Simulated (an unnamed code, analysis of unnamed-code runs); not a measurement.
# VInO4 (Cmcm), nudged elastic band: F_i hop between interstitial places (q = −1)

How high is the barrier when F changes place in VInO4 (Cmcm)? The case: F_i hop between interstitial places, charge −1, in a cell of 48 host atoms with 1 F put in.

Main program and level: unnamed code; plane-wave PAW DFT, PBEsol; nudged elastic band between two relaxed defect structures at fixed charge in a uniform background.

Report form: the programs' logs are mostly left out.

### Step 1. Set-up

The cell holds 49 atoms: 8 V, 8 In, 32 O and 1 F. Cell: a = 10.825 Å, b = 8.776 Å, c = 10.294 Å, α = 68.6°, β = 49.0°, γ = 62.3°. It derives from VInO4 (space group Cmcm). Nearest the centre at fractional (0.018, 0.742, 0.758): F49 at 1.04 Å, O22 at 1.91 Å, O28 at 2.05 Å, O48 at 2.55 Å, O34 at 2.55 Å, O33 at 2.60 Å, O46 at 2.60 Å, In14 at 2.84 Å. The cell carries charge −1.

The cell's shortest repeat is 8.8 Å.

### Step 2. Relaxation of the start point, charge −1

The ends come first: from an unrelaxed start the top is counted from too high an energy, and the barrier comes out too low. Small random displacements break the symmetry of the ideal sites, so that the defect can distort if it gains by it. The charge of −1 is set by the electron count, and a uniform background keeps the cell neutral.

File qm1.start/input.yaml:

```yaml
crystal:
  lattice:
    - [0.0, 8.54727281, 6.6422475]
    - [5.73624805, 0.0, 6.6422475]
    - [5.73624805, 8.54727281, 0.0]
  atoms:
    - { symbol: V, position: [0.30456279, 0.94543721, 0.05456279] }
    - { symbol: V, position: [0.30456279, 0.94543721, 0.55456279] }
    - { symbol: V, position: [0.80456279, 0.44543721, 0.05456279] }
    - { symbol: V, position: [0.80456279, 0.44543721, 0.55456279] }
    - { symbol: V, position: [0.19543721, 0.55456279, 0.44543721] }
    - { symbol: V, position: [0.19543721, 0.55456279, 0.94543721] }
    - { symbol: V, position: [0.69543721, 0.05456279, 0.44543721] }
    - { symbol: V, position: [0.69543721, 0.05456279, 0.94543721] }
[... 37 atom lines left out ...]
    - { symbol: O, position: [0.26611997, 0.48388003, 0.75921676] }
    - { symbol: O, position: [0.76611997, 0.98388003, 0.25921676] }
    - { symbol: O, position: [0.76611997, 0.98388003, 0.75921676] }
    - { symbol: F, position: [0.108256, 0.651843, 0.666886] }
total_charge: -1
basis:
  ecutwfc: 420
  xc_grid: 2
hamiltonian:
  xc: pbesol
kpoints:
  mp_grid: { grid: [1, 1, 1] }
scf:
  occupations: { method: fixed }
  max_iter: 150
output:
  forces: true
relax:
  f_tol: 0.02
  max_steps: 70
  random_displacement: { amplitude: 0.03, seed: 9141 }
```

The run is started by

```bash
> dft run input.yaml --threads 4 --pin off --max-ram 7536MiB --backend cpu --events-out ev --progress --plain --runs-dir out
```

It took 74 s on 4 threads of Arm Neoverse V2, shared host; peak memory 0.88 GiB.

The steps of the relaxation (22 of 23):

```
step  energy less that of the first step (eV)  largest force component (eV/Å)
   1                                   0.0000                          3.0345
   2                                  -1.4175                          2.0666
   3                                  -2.0228                          0.6157
   4                                  -2.0954                          0.3660
   5                                  -2.1213                          0.1417
   6                                  -2.1274                          0.0573
   7                                  -2.1307                          0.0400
   8                                  -2.1323                          0.0597
   9                                  -2.1332                          0.0489
  10                                  -2.1344                          0.0357
  11                                  -2.1353                          0.0222
  13                                  -2.1359                          0.0119
  14                                  -2.1359                          0.0054
  15                                  -2.1359                          0.0033
  16                                  -2.1360                          0.0042
  17                                  -2.1360                          0.0087
  18                                  -2.1362                          0.0256
  19                                  -2.1361                          0.0532
  20                                  -2.1372                          0.0415
  21                                  -2.1383                          0.0608
  22                                  -2.1400                          0.0188
  23                                  -2.1400                          0.0189
```

Relaxation step 19 was tried and not accepted.

The atoms that moved most (Å, from the sites as typed, ahead of the random displacement, the mean shift of all atoms taken out):

```
atom      dx      dy      dz  length
 F49   0.177  -0.419  -0.289   0.539
 O34  -0.232  -0.456   0.100   0.521
 O28   0.227  -0.069  -0.352   0.424
 O23   0.003   0.118  -0.238   0.266
In12  -0.136   0.095   0.131   0.211
  V3   0.052   0.060  -0.192   0.207
 O22   0.013  -0.086   0.181   0.201
 O18  -0.135  -0.061  -0.057   0.159
```

Neighbours of F49 at the end:

```
atom  distance (Å)
  V5         2.010
 O34         2.325
 O28         2.364
In12         2.370
 O18         2.455
 O22         2.526
 O29         2.577
 O46         2.724
```

Numbers from this step:

```yaml
free_energy: -86042.2129 eV
r_m_s_move_of_the_farther_half_of_the_atoms: 0.08506 Å
largest_move_from_the_ideal_geometry_of_this_structure_a_common_shift_of_the_far_atoms_taken_out: 0.5645 Å
```

The relaxation gained 2.140 eV and ended with a largest force component of 0.019 eV/Å.

### Step 3. Relaxation of the end point, charge −1

The end point is relaxed in the same cell and settings, so that the two energies compare. Atoms more than 3.2 Å from the middle of the hop start where the first relaxation left them, the nearer ones on or close to their ideal places, with small random displacements.

File qm1.end/input.yaml:

```yaml
crystal:
  lattice:
    - [0.0, 8.54727281, 6.6422475]
    - [5.73624805, 0.0, 6.6422475]
    - [5.73624805, 8.54727281, 0.0]
  atoms:
    - { symbol: V, position: [0.30945641, 0.94936367, 0.04531406] }
    - { symbol: V, position: [0.30961115, 0.95012581, 0.54831052] }
[... 2 atom lines left out ...]
    - { symbol: V, position: [0.19543721, 0.55456279, 0.44543721] }
    - { symbol: V, position: [0.19543721, 0.55456279, 0.94543721] }
[... 1 atom line left out ...]
    - { symbol: V, position: [0.69543721, 0.05456279, 0.94543721] }
[... 3 atom lines left out ...]
    - { symbol: In, position: [0.75, 0.75, 0.75] }
[... 1 atom line left out ...]
    - { symbol: In, position: [0.0, 0.0, 0.5] }
[... 7 atom lines left out ...]
    - { symbol: O, position: [0.14654553, 0.89926904, 0.60073096] }
[... 5 atom lines left out ...]
    - { symbol: O, position: [0.85073096, 0.60345447, 0.89654553] }
[... 4 atom lines left out ...]
    - { symbol: O, position: [0.00921676, 0.74078324, 0.01611997] }
    - { symbol: O, position: [0.00921676, 0.74078324, 0.51611997] }
[... 11 atom lines left out ...]
    - { symbol: O, position: [0.26611997, 0.48388003, 0.75921676] }
[... 1 atom line left out ...]
    - { symbol: O, position: [0.76611997, 0.98388003, 0.75921676] }
    - { symbol: F, position: [-0.073, 0.8331, 0.8482] }
total_charge: -1
basis:
  ecutwfc: 420
  xc_grid: 2
hamiltonian:
  xc: pbesol
kpoints:
  mp_grid: { grid: [1, 1, 1] }
scf:
  occupations: { method: fixed }
  max_iter: 150
output:
  forces: true
relax:
  f_tol: 0.02
  max_steps: 70
  random_displacement: { amplitude: 0.01, seed: 9141 }
```

Run time: 28 s. Hardware: 4 threads; peak memory 0.88 GiB.

The steps of the relaxation:

```
step  energy less that of the first step (eV)  largest force component (eV/Å)
   1                                   0.0000                          4.4706
   2                                  -2.2251                          2.6323
   3                                  -2.8965                          1.5816
   4                                  -3.0295                          0.5757
   5                                  -3.0751                          0.2903
   6                                  -3.0897                          0.1741
   7                                  -3.0918                          0.1051
   8                                  -3.0934                          0.0186
   9                                  -3.0934                          0.0188
```

The atoms that moved most (Å, from the sites as typed, ahead of the random displacement):

```
atom      dx      dy      dz  length
 O48   0.193  -0.437  -0.008   0.478
 F49  -0.136  -0.337  -0.070   0.370
 O28  -0.100  -0.090  -0.258   0.291
 O22  -0.104  -0.090   0.247   0.283
 O18   0.172   0.101   0.074   0.212
  V8  -0.168   0.052  -0.007   0.176
 O19   0.131  -0.018  -0.083   0.156
 O38   0.035   0.078  -0.115   0.143
```

Neighbours of F49 at the end:

```
atom  distance (Å)
  V8         1.949
 O48         2.338
 O22         2.434
 O28         2.437
 O32         2.490
 O19         2.492
 O33         2.656
In14         2.698
In12         2.707
```

Read from the output:

```yaml
free_energy: -86042.2078 eV
r_m_s_move_of_the_farther_half_of_the_atoms: 0.07549 Å
largest_move_from_the_ideal_geometry_of_this_structure_a_common_shift_of_the_far_atoms_taken_out: 0.5013 Å
```

The relaxation gained 3.093 eV and ended with a largest force component of 0.019 eV/Å. The end lies 0.005 eV above the start.

### Step 4. Nudged elastic band, charge −1

5 movable images are laid between the ends on a pair-potential path, which keeps atoms from colliding in the first guess. Each image feels the true force across the path and a spring force along it. The highest image is set to climb to the top of the path.

This step: plane-wave PAW DFT, PBEsol; nudged elastic band between two relaxed defect structures at fixed charge in a uniform background.

File qm1.neb/input.yaml:

```yaml
crystal:
  lattice:
    - [0.0, 8.54727281, 6.6422475]
    - [5.73624805, 0.0, 6.6422475]
    - [5.73624805, 8.54727281, 0.0]
  atoms:
    - { symbol: V, position: [0.31095283, 0.94960549, 0.04636714] }
    - { symbol: V, position: [0.31110757, 0.95036763, 0.5493636] }
    - { symbol: V, position: [0.78840507, 0.43217357, 0.07736499] }
    - { symbol: V, position: [0.80494734, 0.44204164, 0.55840698] }
    - { symbol: V, position: [0.18437201, 0.5657779, 0.45871677] }
    - { symbol: V, position: [0.19762266, 0.55180308, 0.95013251] }
    - { symbol: V, position: [0.69402211, 0.05542558, 0.44663275] }
    - { symbol: V, position: [0.6998239, 0.05436448, 0.94071687] }
    - { symbol: In, position: [0.25304351, 0.25413997, 0.25533406] }
    - { symbol: In, position: [0.242797, 0.25603536, 0.74822675] }
    - { symbol: In, position: [0.75061159, 0.74643077, 0.25072097] }
    - { symbol: In, position: [0.77658175, 0.74252602, 0.73419017] }
    - { symbol: In, position: [0.00067912, -0.00193883, 0.00098295] }
    - { symbol: In, position: [0.00691775, -0.00666086, 0.48702912] }
    - { symbol: In, position: [0.50154439, 0.50315286, 0.00743819] }
    - { symbol: In, position: [0.49560278, 0.49913582, 0.50755643] }
    - { symbol: O, position: [0.14991629, 0.39585269, 0.10951073] }
    - { symbol: O, position: [0.15239788, 0.38420615, 0.59279152] }
    - { symbol: O, position: [0.65647634, 0.89514498, 0.09856649] }
    - { symbol: O, position: [0.65205601, 0.89908919, 0.60562344] }
    - { symbol: O, position: [0.15131597, 0.90403282, 0.09447961] }
    - { symbol: O, position: [0.15328608, 0.91922152, 0.5835526] }
    - { symbol: O, position: [0.63455102, 0.37481616, 0.12619236] }
    - { symbol: O, position: [0.64354199, 0.39868442, 0.60880419] }
    - { symbol: O, position: [0.36764637, 0.10488804, 0.3884929] }
    - { symbol: O, position: [0.35086213, 0.10947631, 0.89016996] }
    - { symbol: O, position: [0.84705536, 0.60079911, 0.40069813] }
    - { symbol: O, position: [0.79975219, 0.60091725, 0.93905405] }
    - { symbol: O, position: [0.35518552, 0.60083066, 0.39874893] }
    - { symbol: O, position: [0.35496117, 0.59788037, 0.90500213] }
    - { symbol: O, position: [0.84857943, 0.1114927, 0.39677194] }
    - { symbol: O, position: [0.85843003, 0.09855357, 0.89588739] }
    - { symbol: O, position: [0.01063581, 0.73790247, 0.01861223] }
    - { symbol: O, position: [0.00959707, 0.7548139, 0.46204071] }
    - { symbol: O, position: [0.51435747, 0.24049456, 0.01409353] }
    - { symbol: O, position: [0.50639538, 0.24010355, 0.51872203] }
    - { symbol: O, position: [0.49159894, 0.75809391, 0.4849459] }
    - { symbol: O, position: [0.49661801, 0.76493205, 0.97308665] }
    - { symbol: O, position: [0.99124533, 0.25682502, 0.48216559] }
    - { symbol: O, position: [0.98758096, 0.25943378, 0.98403666] }
    - { symbol: O, position: [0.24121209, 0.0214936, 0.23232] }
    - { symbol: O, position: [0.2344836, 0.01600956, 0.74072783] }
    - { symbol: O, position: [0.73109917, 0.50669776, 0.25475645] }
    - { symbol: O, position: [0.73910272, 0.51304265, 0.74267514] }
    - { symbol: O, position: [0.26977669, 0.48554629, 0.26333061] }
    - { symbol: O, position: [0.26975832, 0.47771143, 0.76553081] }
    - { symbol: O, position: [0.7672521, 0.97993225, 0.26063846] }
    - { symbol: O, position: [0.7726294, 0.98438526, 0.75291685] }
    - { symbol: F, position: [0.045873, 0.67021886, 0.67985849] }
total_charge: -1
basis:
  ecutwfc: 420
  xc_grid: 2
hamiltonian:
  xc: pbesol
kpoints:
  mp_grid: { grid: [1, 1, 1] }
scf:
  occupations: { method: fixed }
  max_iter: 150
output:
  forces: true
neb:
  images: 5
  f_tol: 0.05
  climbing: true
  initial_path: idpp
  max_iterations: 45
  order_check: false
  optimiser: lbfgs
  final_atoms:
    - { symbol: V, position: [0.30084995, 0.94364278, 0.06017088] }
    - { symbol: V, position: [0.31650161, 0.95368406, 0.54701074] }
[... 2 atom lines left out ...]
    - { symbol: V, position: [0.19257194, 0.55878252, 0.44876945] }
[... 2 atom lines left out ...]
    - { symbol: V, position: [0.71248465, 0.03898592, 0.93533847] }
[... 3 atom lines left out ...]
    - { symbol: In, position: [0.74389444, 0.76561457, 0.75617775] }
[... 1 atom line left out ...]
    - { symbol: In, position: [-0.01430218, 0.00726924, 0.51465803] }
[... 7 atom lines left out ...]
    - { symbol: O, position: [0.1687988, 0.91676023, 0.56881641] }
[... 5 atom lines left out ...]
    - { symbol: O, position: [0.83465658, 0.58322174, 0.90295686] }
[... 3 atom lines left out ...]
    - { symbol: O, position: [0.84736734, 0.11566726, 0.90380096] }
    - { symbol: O, position: [0.01369436, 0.73777578, 0.02599673] }
    - { symbol: O, position: [0.00584017, 0.7454699, 0.52079297] }
[... 11 atom lines left out ...]
    - { symbol: O, position: [0.26608432, 0.48534931, 0.76350328] }
[... 1 atom line left out ...]
    - { symbol: O, position: [0.72297411, 1.02830816, 0.75208962] }
    - { symbol: F, position: [-0.0862892, 0.83837602, 0.82295367] }
```

The job ended after 13 min (4 threads; peak memory 2.8 GiB).

The path, image by image:

```
image  path (Å)  energy (eV)     F49: x, y, z (Å)
    0     0.000       0.0000  7.744, 6.203, 4.756
    1     0.420       0.0462  7.978, 6.080, 4.860
    2     0.836       0.1277  8.303, 6.017, 4.909
    3     1.248       0.1428  8.625, 5.997, 4.935
    4     1.685       0.1170  8.972, 6.016, 4.941
    5     2.123       0.0301  9.308, 6.106, 4.936
    6     2.559       0.0052  9.530, 6.296, 4.996
```

Numbers from this step:

| Item | Value |
| --- | --- |
| free energy | -86042.0701 eV |
| barrier forward | 0.1428 eV |
| barrier backward | 0.1376 eV |
| end less start | 0.005158 eV |
| hop length | 1.804 Å |

Track of the atom that was set to move:

```
image  x (Å)  y (Å)  z (Å)  nearest neighbour  distance (Å)
    0  7.744  6.203  4.756                  V          2.01
    1  7.978   6.08   4.86                  V         2.191
    2  8.303  6.017  4.909                 In         2.207
    3  8.625  5.997  4.935                 In         2.197
    4  8.972  6.016  4.941                 In         2.241
    5  9.308  6.106  4.936                  V         2.115
    6   9.53  6.296  4.996                  V         1.949
```

The band met its tolerance of 0.05 eV/Å after 36 iterations, with image 3 on top (the start counts as 0). F49, which moves farthest between the ends, has 1 V at 2.01 Å nearest at the start and 2 In at 2.20 to 2.32 Å and 4 O at 2.37 to 2.42 Å at the top.

### Step 5. What came out

```
barrier forward                         : 0.14 eV
barrier backward                        : 0.14 eV
end less start                          : 0.01 eV
hop length                              : 1.80 Å
band iterations, as the log counts them : 36
```

The top of the band lies 0.14 eV above the start and 0.14 eV above the end. With an assumed prefactor of 1e13 per second it gives one hop a second along this one path at about 60 K; whether such hops link up through the crystal wasn't checked. The order of the top as a saddle was not checked for all atoms, so a bent path could be lower. No image-charge correction is applied; it largely cancels along a path if the charge stays localised alike. Keep in mind: sampling at the zone centre alone can move energies of charged and open-shell states by tenths of an eV or more in cells of this size; periodic copies of the defect are only 8.8 Å apart; spin–orbit coupling, which can matter with heavy atoms, is left out.

[Logs are printed without paths, hosts, clocks, repeated set-up lines and the standing remarks that a program may print on its own settings, such as how far it seeks lower states.]

[Hosts, paths, dates, database ids (printed as entryN), source tags and the programs' standing remarks are cut or masked in the printed files.]
